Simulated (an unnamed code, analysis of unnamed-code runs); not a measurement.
# Mg_i (7-fold void) in MgB2C2 (Pnnm), charge 0

Aim: the structure, spin and electronic states of Mg_i (7-fold void) in MgB2C2 (Pnnm) with charge 0. The model is a cell of 60 host atoms with 1 Mg put in.

Calculated with the unnamed code; plane-wave PAW DFT, PBEsol; relaxation and single points of a defect supercell.

### Step 1. The structure

The cell holds 61 atoms: 13 Mg, 24 B and 24 C. Cell: a = 8.528 Å, b = 8.528 Å, c = 8.298 Å, α = 90.0°, β = 90.0°, γ = 65.6°. It derives from MgB2C2 (space group Pnnm). Nearest the centre at fractional (0.770, 0.185, 0.168): Mg61 at 0.00 Å, C15 at 2.12 Å, B32 at 2.12 Å, C13 at 2.12 Å, B6 at 2.12 Å, B12 at 2.13 Å, C38 at 2.25 Å, C18 at 2.26 Å.

Screening for the image-charge correction: ε∞ = (10.49, 6.47, 9.36), ε0 = (15.97, 10.30, 13.23), from a response run on this crystal (DFPT, PBEsol) at that run's own cell.

The cell's shortest repeat is 8.3 Å.

### Step 2. Relaxation, PBEsol

Random displacements of about 0.05 Å break the site symmetry at the start, so that the relaxation can reach a distorted minimum if there is one. Forces are taken at the zone centre alone.

q0.relax_smeared/input.yaml reads:

```yaml
crystal:
  lattice:
    - [4.61713647, 7.17054466, 0.0]
    - [-4.61713647, 7.17054466, 0.0]
    - [0.0, 0.0, 8.29776874]
  atoms:
    - { symbol: Mg, position: [0.0, 0.5, 0.16666667] }
    - { symbol: Mg, position: [0.5, 0.0, 0.16666667] }
    - { symbol: Mg, position: [0.0, 0.0, 0.0] }
    - { symbol: Mg, position: [0.5, 0.5, 0.0] }
    - { symbol: B, position: [0.30686821, 0.42273103, 0.16666667] }
    - { symbol: B, position: [0.80686821, 0.92273103, 0.16666667] }
    - { symbol: B, position: [0.19313179, 0.07726897, 0.16666667] }
    - { symbol: B, position: [0.69313179, 0.57726897, 0.16666667] }
    - { symbol: B, position: [0.42273103, 0.80686821, 0.0] }
    - { symbol: B, position: [0.92273103, 0.30686821, 0.0] }
    - { symbol: B, position: [0.07726897, 0.69313179, 0.0] }
    - { symbol: B, position: [0.57726897, 0.19313179, 0.0] }
    - { symbol: C, position: [0.002565, 0.21825059, 0.16666667] }
    - { symbol: C, position: [0.502565, 0.71825059, 0.16666667] }
    - { symbol: C, position: [0.497435, 0.28174941, 0.16666667] }
    - { symbol: C, position: [0.997435, 0.78174941, 0.16666667] }
    - { symbol: C, position: [0.21825059, 0.502565, 0.0] }
    - { symbol: C, position: [0.71825059, 0.002565, 0.0] }
    - { symbol: C, position: [0.28174941, 0.997435, 0.0] }
    - { symbol: C, position: [0.78174941, 0.497435, 0.0] }
    - { symbol: Mg, position: [0.0, 0.5, 0.5] }
    - { symbol: Mg, position: [0.5, 0.0, 0.5] }
    - { symbol: Mg, position: [0.0, 0.0, 0.33333333] }
    - { symbol: Mg, position: [0.5, 0.5, 0.33333333] }
    - { symbol: B, position: [0.30686821, 0.42273103, 0.5] }
    - { symbol: B, position: [0.80686821, 0.92273103, 0.5] }
    - { symbol: B, position: [0.19313179, 0.07726897, 0.5] }
    - { symbol: B, position: [0.69313179, 0.57726897, 0.5] }
    - { symbol: B, position: [0.42273103, 0.80686821, 0.33333333] }
    - { symbol: B, position: [0.92273103, 0.30686821, 0.33333333] }
    - { symbol: B, position: [0.07726897, 0.69313179, 0.33333333] }
    - { symbol: B, position: [0.57726897, 0.19313179, 0.33333333] }
    - { symbol: C, position: [0.002565, 0.21825059, 0.5] }
    - { symbol: C, position: [0.502565, 0.71825059, 0.5] }
    - { symbol: C, position: [0.497435, 0.28174941, 0.5] }
    - { symbol: C, position: [0.997435, 0.78174941, 0.5] }
    - { symbol: C, position: [0.21825059, 0.502565, 0.33333333] }
    - { symbol: C, position: [0.71825059, 0.002565, 0.33333333] }
    - { symbol: C, position: [0.28174941, 0.997435, 0.33333333] }
    - { symbol: C, position: [0.78174941, 0.497435, 0.33333333] }
    - { symbol: Mg, position: [0.0, 0.5, 0.83333333] }
    - { symbol: Mg, position: [0.5, 0.0, 0.83333333] }
    - { symbol: Mg, position: [0.0, 0.0, 0.66666667] }
    - { symbol: Mg, position: [0.5, 0.5, 0.66666667] }
    - { symbol: B, position: [0.30686821, 0.42273103, 0.83333333] }
    - { symbol: B, position: [0.80686821, 0.92273103, 0.83333333] }
    - { symbol: B, position: [0.19313179, 0.07726897, 0.83333333] }
    - { symbol: B, position: [0.69313179, 0.57726897, 0.83333333] }
    - { symbol: B, position: [0.42273103, 0.80686821, 0.66666667] }
    - { symbol: B, position: [0.92273103, 0.30686821, 0.66666667] }
    - { symbol: B, position: [0.07726897, 0.69313179, 0.66666667] }
    - { symbol: B, position: [0.57726897, 0.19313179, 0.66666667] }
    - { symbol: C, position: [0.002565, 0.21825059, 0.83333333] }
    - { symbol: C, position: [0.502565, 0.71825059, 0.83333333] }
    - { symbol: C, position: [0.497435, 0.28174941, 0.83333333] }
    - { symbol: C, position: [0.997435, 0.78174941, 0.83333333] }
    - { symbol: C, position: [0.21825059, 0.502565, 0.66666667] }
    - { symbol: C, position: [0.71825059, 0.002565, 0.66666667] }
    - { symbol: C, position: [0.28174941, 0.997435, 0.66666667] }
    - { symbol: C, position: [0.78174941, 0.497435, 0.66666667] }
    - { symbol: Mg, position: [0.769781, 0.184633, 0.167734] }
  host:
    repeats: [1, 1, 3]
    atoms:
      - { symbol: Mg, position: [0.0, 0.5, 0.5] }
      - { symbol: Mg, position: [0.5, 0.0, 0.5] }
      # ... 18 more atoms of the perfect host
basis:
  ecutwfc: 420
  xc_grid: 2
hamiltonian:
  xc: pbesol
  pseudopotentials: { kind: paw, paw: { folder: soft_1 }, xc_functional: pbe }
kpoints:
  mp_grid: { grid: [1, 1, 1] }
scf:
  occupations: { method: fermi_dirac, width: 0.01 }
  max_iter: 100
output:
  forces: true
  charged_corrections:
    epsilon: [10.49, 6.47, 9.36]
    static_epsilon: [15.97, 10.3, 13.23]
    defect_position: [0.769781, 0.184633, 0.167734]
relax:
  f_tol: 0.01
  max_steps: 80
  random_displacement: { amplitude: 0.05, seed: 2138 }
checkpoint:
  write: "../q0.relax_smeared.run"
  compress: false
  write_wavefunctions: true
  write_every: 100000
```

Run with:

```sh
$ dft run input.yaml --threads 4 --pin off --max-ram 7536MiB --backend cpu --events-out ev --progress --plain --runs-dir out
```

Numbers of over 12 decimals in the logs are rounded to 6 here.

Log:

```text
[... repeated set-up lines and file paths are left out, and long positions are rounded to six places ...]
Engine: dft, aarch64-unknown-linux-gnu
Pseudopotentials: kind: paw
Pseudopotential: Mg, paw, valence charge 10, recommended cutoff 420 eV (normal), soft_1/Mg.paw
Pseudopotential: B, paw, valence charge 3, recommended cutoff 420 eV (normal), soft_1/B.paw
Pseudopotential: C, paw, valence charge 4, recommended cutoff 420 eV (normal), soft_1/C.paw
Functional definition: PBEsol
  exchange = pbesol_x
  correlation = pbesol_c
Crystal: 61 atoms, lattice volume = 549.435 Å³
Basis set: ecut = 420 eV, 10723 PW (Γ), exchange–correlation on 120×120×120 points (8 copies of the dense FFT grid, shifted against one another)
Bands: 210, of which v1, the nominal top of the filled ones, is band 149 counted from 1 (148 counted from 0)
Symmetry: 1 space group operations
k-points: 1
Non-local potential: Mg, projectors of the file, l = 0: 3, l = 1: 2, l = 2: 1
Non-local potential: B, projectors of the file, l = 0: 2, l = 1: 2, l = 2: 1
Non-local potential: C, projectors of the file, l = 0: 2, l = 1: 2, l = 2: 1
PAW form: soft (Blöchl's): semilocal exchange-correlation on the pseudo side does not see the compensation charge
PAW frozen core: Mg, regenerated for the run's functional, and the local potential with it (the file was generated under x = pbe(κ = 0.804, μ = 0.219515), c = pbe(β = 0.066725))
PAW frozen core: B, regenerated for the run's functional, and the local potential with it (the file was generated under x = pbe(κ = 0.804, μ = 0.219515), c = pbe(β = 0.066725))
PAW frozen core: C, regenerated for the run's functional, and the local potential with it (the file was generated under x = pbe(κ = 0.804, μ = 0.219515), c = pbe(β = 0.066725))
PAW one-centre angular grid: Mg, 110 points (default); XC on 64 Gauss nodes
PAW one-centre angular grid: B, 110 points (default); XC on 64 Gauss nodes
PAW one-centre angular grid: C, 110 points (default); XC on 64 Gauss nodes
Initial density: superposition of atomic densities (chi_scale 0.1, normalization cell, long waves kept (reshape's long-wave potential 0.19 eV rms))
Initial wavefunctions: pseudopotential atomic-orbital guess
Functional: x = pbesol(κ = 0.804, μ = 0.123457), c = pbesol(β = 0.046)
SCF iter   1: F=—  HF=-34472.147353 eV  |F-HF|=—  |Δ(HF+E_count)|=         —  Δρ=1.07e-1  dr2=8.00e1  ethr=3.10e-3  ⟨swp⟩=7.0  Hψ=975  notcnv=0  defer=4
preconditioner: auto → Resta (q_TF=auto, 2.464 Å⁻¹)  ε∞=3.9  [insulator: Δε(μ)=0.229 eV  Ē_g=13.038 eV  σ=0.010 eV  W_gap=1.00  n_scr=148 (ndim 8)  ℏωp=22.1 eV  f_vac=0.000  D(μ)=0.00/eV (n_scr^D=0)  ε∞_Penn≈3.9]
SCF iter   2: F=—  HF=-34452.054077 eV  |F-HF|=—  |Δ(HF+E_count)|=    2.01e1  Δρ=5.36e-2  dr2=2.13e1  ethr=3.10e-3  ⟨swp⟩=3.0  Hψ=346  notcnv=0  defer=56
SCF iter   3: F=—  HF=-34444.722445 eV  |F-HF|=—  |Δ(HF+E_count)|=    7.33e0  Δρ=9.36e-3  dr2=1.04e0  ethr=3.10e-3  ⟨swp⟩=3.0  Hψ=259  notcnv=0  defer=56
SCF iter   4: F=—  HF=-34444.641611 eV  |F-HF|=—  |Δ(HF+E_count)|=   8.08e-2  Δρ=7.73e-3  dr2=7.90e-1  ethr=3.48e-4  ⟨swp⟩=2.0  Hψ=280  notcnv=0  defer=56
SCF iter   5: F=—  HF=-34444.570534 eV  |F-HF|=—  |Δ(HF+E_count)|=   7.11e-2  Δρ=2.53e-3  dr2=7.12e-2  ethr=2.65e-4  ⟨swp⟩=2.0  Hψ=160  notcnv=0  defer=56
SCF iter   6: F=—  HF=-34444.571961 eV  |F-HF|=—  |Δ(HF+E_count)|=   1.43e-3  Δρ=1.68e-3  dr2=3.75e-2  ethr=2.39e-5  ⟨swp⟩=2.0  Hψ=213  notcnv=0  defer=56
SCF iter   7: F=—  HF=-34444.571095 eV  |F-HF|=—  |Δ(HF+E_count)|=   8.67e-4  Δρ=9.50e-4  dr2=1.18e-2  ethr=1.26e-5  ⟨swp⟩=2.0  Hψ=155  notcnv=0  defer=56
SCF iter   8: F=—  HF=-34444.570593 eV  |F-HF|=—  |Δ(HF+E_count)|=   5.02e-4  Δρ=1.17e-4  dr2=1.39e-4  ethr=3.97e-6  ⟨swp⟩=1.0  Hψ=154  notcnv=0  defer=56
SCF iter   9: F=—  HF=-34444.570776 eV  |F-HF|=—  |Δ(HF+E_count)|=   1.83e-4  Δρ=1.36e-4  dr2=2.57e-4  ethr=4.68e-8  ⟨swp⟩=2.0  Hψ=265  notcnv=0  defer=56
SCF iter  10: F=—  HF=-34444.570764 eV  |F-HF|=—  |Δ(HF+E_count)|=   1.17e-5  Δρ=4.42e-5  dr2=2.73e-5  ethr=4.68e-8  ⟨swp⟩=1.0  Hψ=154  notcnv=0  defer=56
SCF iter  11: F=-34444.570762 eV  HF=-34444.570762 eV  |F-HF|=4.73e-8  |Δ(HF+E_count)|=   1.56e-6  Δρ=2.68e-6  dr2=6.58e-8  ethr=8.39e-10  ⟨swp⟩=3.0  Hψ=586  notcnv=0
SCF 1 converged in 11 iterations: F = -34444.570762 eV  dr2 = 6.58e-8
  greatest PAW one-centre occupation: 1.000 electrons in one spin orbital (limit 2), on the Mg atom at site 60 (counted from 0), in its partial waves of l = 1
relax step   1: F+E_penalty+E_count = -34444.57076242 eV  Δ(F+E_penalty+E_count) = +0.000e0 eV  max|allowed force component| = 4.982e0 eV/Å  Δτ_max = 0.0000 Å  (11 SCF iters, dr2 threshold 2.50e-6 eV, accepted)
[... the SCF cycles and remarks between the steps are left out from here to the last step ...]
relax step   2: F+E_penalty+E_count = -34447.25688555 eV  Δ(F+E_penalty+E_count) = -2.686e0 eV  max|allowed force component| = 2.339e0 eV/Å  Δτ_max = 0.1221 Å  (6 SCF iters, dr2 threshold 1.00e-4 eV, accepted)
relax step   3: F+E_penalty+E_count = -34448.32582932 eV  Δ(F+E_penalty+E_count) = -1.069e0 eV  max|allowed force component| = 8.955e-1 eV/Å  Δτ_max = 0.2000 Å  (7 SCF iters, dr2 threshold 1.00e-4 eV, accepted)
relax step   4: F+E_penalty+E_count = -34448.54073348 eV  Δ(F+E_penalty+E_count) = -2.149e-1 eV  max|allowed force component| = 1.615e-1 eV/Å  Δτ_max = 0.2000 Å  (6 SCF iters, dr2 threshold 1.00e-4 eV, accepted)
relax step   5: F+E_penalty+E_count = -34448.56123847 eV  Δ(F+E_penalty+E_count) = -2.050e-2 eV  max|allowed force component| = 1.046e-1 eV/Å  Δτ_max = 0.0487 Å  (6 SCF iters, dr2 threshold 1.63e-6 eV, accepted)
relax step   6: F+E_penalty+E_count = -34448.56596145 eV  Δ(F+E_penalty+E_count) = -4.723e-3 eV  max|allowed force component| = 3.103e-2 eV/Å  Δτ_max = 0.0132 Å  (6 SCF iters, dr2 threshold 6.84e-7 eV, accepted)
SCF iter   1: F=—  HF=-34448.566674 eV  |F-HF|=—  |Δ(HF+E_count)|=         —  Δρ=4.76e-4  dr2=1.18e-3  ethr=3.54e-6  ⟨swp⟩=5.0  Hψ=456  notcnv=0  defer=52
SCF iter   2: F=—  HF=-34448.566424 eV  |F-HF|=—  |Δ(HF+E_count)|=   2.50e-4  Δρ=2.35e-4  dr2=2.35e-4  ethr=3.96e-7  ⟨swp⟩=2.0  Hψ=243  notcnv=0  defer=52
SCF iter   3: F=—  HF=-34448.566387 eV  |F-HF|=—  |Δ(HF+E_count)|=   3.69e-5  Δρ=3.26e-5  dr2=5.74e-6  ethr=7.88e-8  ⟨swp⟩=2.0  Hψ=237  notcnv=0  defer=52
SCF iter   4: F=—  HF=-34448.566482 eV  |F-HF|=—  |Δ(HF+E_count)|=   9.43e-5  Δρ=1.01e-5  dr2=7.43e-7  ethr=1.93e-9  ⟨swp⟩=2.0  Hψ=273  notcnv=0  defer=52
iter 5 did not close the SCF: its close was put off for the readings that it lacked (scf_convergence_deferred on its scf_iter line)
SCF iter   5: F=-34448.566482 eV  HF=-34448.566482 eV  |F-HF|=3.20e-10  |Δ(HF+E_count)|=   8.20e-9  Δρ=2.38e-6  dr2=4.74e-8  ethr=2.49e-10  ⟨swp⟩=2.0  Hψ=211  notcnv=0  defer=52
SCF iter   6: F=-34448.566482 eV  HF=-34448.566482 eV  |F-HF|=9.82e-10  |Δ(HF+E_count)|=   1.04e-8  Δρ=6.11e-7  dr2=2.78e-9  ethr=1.59e-11  ⟨swp⟩=3.0  Hψ=545  notcnv=0
SCF 7 converged in 6 iterations: F = -34448.566482 eV  dr2 = 2.78e-9
relax step   7: F+E_penalty+E_count = -34448.56648165 eV  Δ(F+E_penalty+E_count) = -5.202e-4 eV  max|allowed force component| = 6.549e-3 eV/Å  Δτ_max = 0.0048 Å  (6 SCF iters, accepted)
NSCF: frozen V_eff on 1 k-points
the band table was solved once a step of the walk had ended and its energy, with any forces and stress, was formed, with the checks that follow a solve (920 applications of the Hamiltonian). They found nothing against the state; [...]
SCF converged after 6 iterations
Free energy (F): -34448.566482 eV
Harris-Foulkes:  -34448.566482 eV  (|F-HF|=9.82e-10)
Internal energy: -34448.564761 eV  (E = F + TS)
E sigma→0 (E₀):  -34448.565621 eV
Entropy (-TS):   -0.001721 eV (-0.028 meV/atom)
Fermi energy:    9.601777 eV
--- Per-component energies (eV) ---
  E_band       = -3886.092949
  E_kinetic    = 4245.313978
  E_local      = -24814.437308  (includes V_loc(G=0)·N_el)
  E_nonlocal   = 3289.201873
  E_hartree    = 8479.824520
  E_xc         = -2269.886168
  E_vxc        = -2786.610999  (∫ρ·V_xc dr)
  E_paw        = -7864.489443  (= ΣΔE_a)
  E_vpaw       = -779.208154  (= ΣTr[D̂ρ^β])
  E_aug_tail   = -0.001228  (compensation charges beyond the density's cutoff)
  E_ewald      = -15515.715669
  E_core_change = 1.624684  (= ΣΔE_core)
  E_smearing   = -0.001721  (= −TS)
  E_closure    = -0.000000  (closes the sum)
  Σ components = -34448.566482   (vs F -34448.566482, Δ=0.00e0)
--- Forces (eV/Å), atoms counted from 1 ---
  atom   1  Mg     0.00015672    -0.00354798     0.00057214
  atom   2  Mg    -0.00118708     0.00255223     0.00076192
  atom   3  Mg    -0.00063860     0.00294644    -0.00035603
  [... 2 atoms left out ...]
  atom   6  B     -0.00153223    -0.00453715     0.00041741
  [... 5 atoms left out ...]
  atom  12  B     -0.00292199    -0.00141511    -0.00226692
  atom  13  C      0.00517576     0.00419873    -0.00082923
  [... 1 atom left out ...]
  atom  15  C     -0.00416338    -0.00397186    -0.00074143
  [... 2 atoms left out ...]
  atom  18  C      0.00037260     0.00299157    -0.00068595
  [... 4 atoms left out ...]
  atom  23  Mg    -0.00161337     0.00288984     0.00049812
  [... 8 atoms left out ...]
  atom  32  B     -0.00196433    -0.00091376     0.00297836
  [... 5 atoms left out ...]
  atom  38  C     -0.00017689     0.00068498     0.00062684
  [... 22 atoms left out ...]
  atom  61  Mg     0.00111537     0.00078678    -0.00036136
  max |Σ_I F_I| component: 3.05e-6 eV/Å
--- Band table (eV) ---
  k-point 0: bands = ["-66.5083", "-66.5064", "-66.5063", "-66.4841", [... 202 left out ...] "17.1786", "17.3923", "17.4270", "17.4280"]
--- Relaxed structure (7 steps of the walk, 7 accepted, 0 SCFs on fresh bases) ---
  F+E_penalty+E_count = -34448.56648165 eV   max|allowed force component| = 6.549e-3 eV/Å
  atoms:
    - { symbol: Mg, position: [-0.011788, 0.508747, 0.167308] }
    - { symbol: Mg, position: [0.511221, -0.010938, 0.167309] }
    - { symbol: Mg, position: [0.033849, -0.019813, -0.005562] }
    [... 2 atoms left out ...]
    - { symbol: B, position: [0.817964, 0.925204, 0.167322] }
    [... 5 atoms left out ...]
    - { symbol: B, position: [0.570119, 0.192648, -0.003515] }
    - { symbol: C, position: [0.009646, 0.219387, 0.167315] }
    [... 1 atom left out ...]
    - { symbol: C, position: [0.489724, 0.278478, 0.167325] }
    [... 2 atoms left out ...]
    - { symbol: C, position: [0.727262, 0.004152, 0.000624] }
    [... 4 atoms left out ...]
    - { symbol: Mg, position: [0.033918, -0.019878, 0.340183] }
    [... 8 atoms left out ...]
    - { symbol: B, position: [0.570080, 0.192655, 0.338152] }
    [... 5 atoms left out ...]
    - { symbol: C, position: [0.727304, 0.004209, 0.334013] }
    [... 22 atoms left out ...]
    - { symbol: Mg, position: [0.749678, 0.248944, 0.167389] }
```

Run time: 17 s. Hardware: 4 threads of Arm Neoverse V2, shared host; peak memory 0.69 GiB; 61 s of CPU time.

Step by step:

| step | energy less that of the first step (eV) | largest force component (eV/Å) |
| --- | --- | --- |
| 1 | 0.0000 | 4.9823 |
| 2 | -2.6861 | 2.3391 |
| 3 | -3.7551 | 0.8955 |
| 4 | -3.9700 | 0.1615 |
| 5 | -3.9905 | 0.1046 |
| 6 | -3.9952 | 0.0310 |
| 7 | -3.9957 | 0.0065 |

The atoms that moved most (Å, from the sites as typed, ahead of the random displacement, the mean shift of all atoms taken out):

| atom | dx | dy | dz | length |
| --- | --- | --- | --- | --- |
| Mg61 | -0.387 | 0.321 | -0.008 | 0.503 |
| Mg23 | 0.251 | 0.105 | 0.052 | 0.277 |
| Mg3 | 0.251 | 0.105 | -0.051 | 0.277 |
| Mg24 | -0.238 | -0.116 | 0.052 | 0.270 |
| Mg4 | -0.238 | -0.116 | -0.052 | 0.269 |
| B45 | 0.008 | -0.145 | -0.008 | 0.145 |
| B25 | 0.008 | -0.145 | 0.008 | 0.145 |
| B47 | 0.005 | 0.134 | -0.008 | 0.134 |

The largest force component ends at 0.0065 eV/Å, within the tolerance of 0.01 eV/Å. The energy fell by 4.00 eV, counted from the randomly displaced start.

Neighbours of Mg61 at the end:

| atom | distance (Å) |
| --- | --- |
| C15 | 2.125 |
| C13 | 2.125 |
| B30 | 2.279 |
| B32 | 2.279 |
| B12 | 2.279 |
| B10 | 2.279 |
| B6 | 2.575 |
| B8 | 2.575 |
| C40 | 2.576 |
| C38 | 2.576 |
| C20 | 2.577 |
| C18 | 2.577 |

[end of part 1 of 2]

[Logs are printed without paths, hosts, clocks, repeated set-up lines and the standing remarks that a program may print on its own settings, such as how far it seeks lower states.]

[Hosts, paths, dates, database ids (printed as entryN), source tags and the programs' standing remarks are cut or masked in the printed files.]

[A defect's name tells the site on which it was built; relaxed atoms can leave that site.]

[For some hosts the program warned that the k-mesh of the response run may be too coarse for force constants and the static dielectric constant; such warnings are not shown here.]
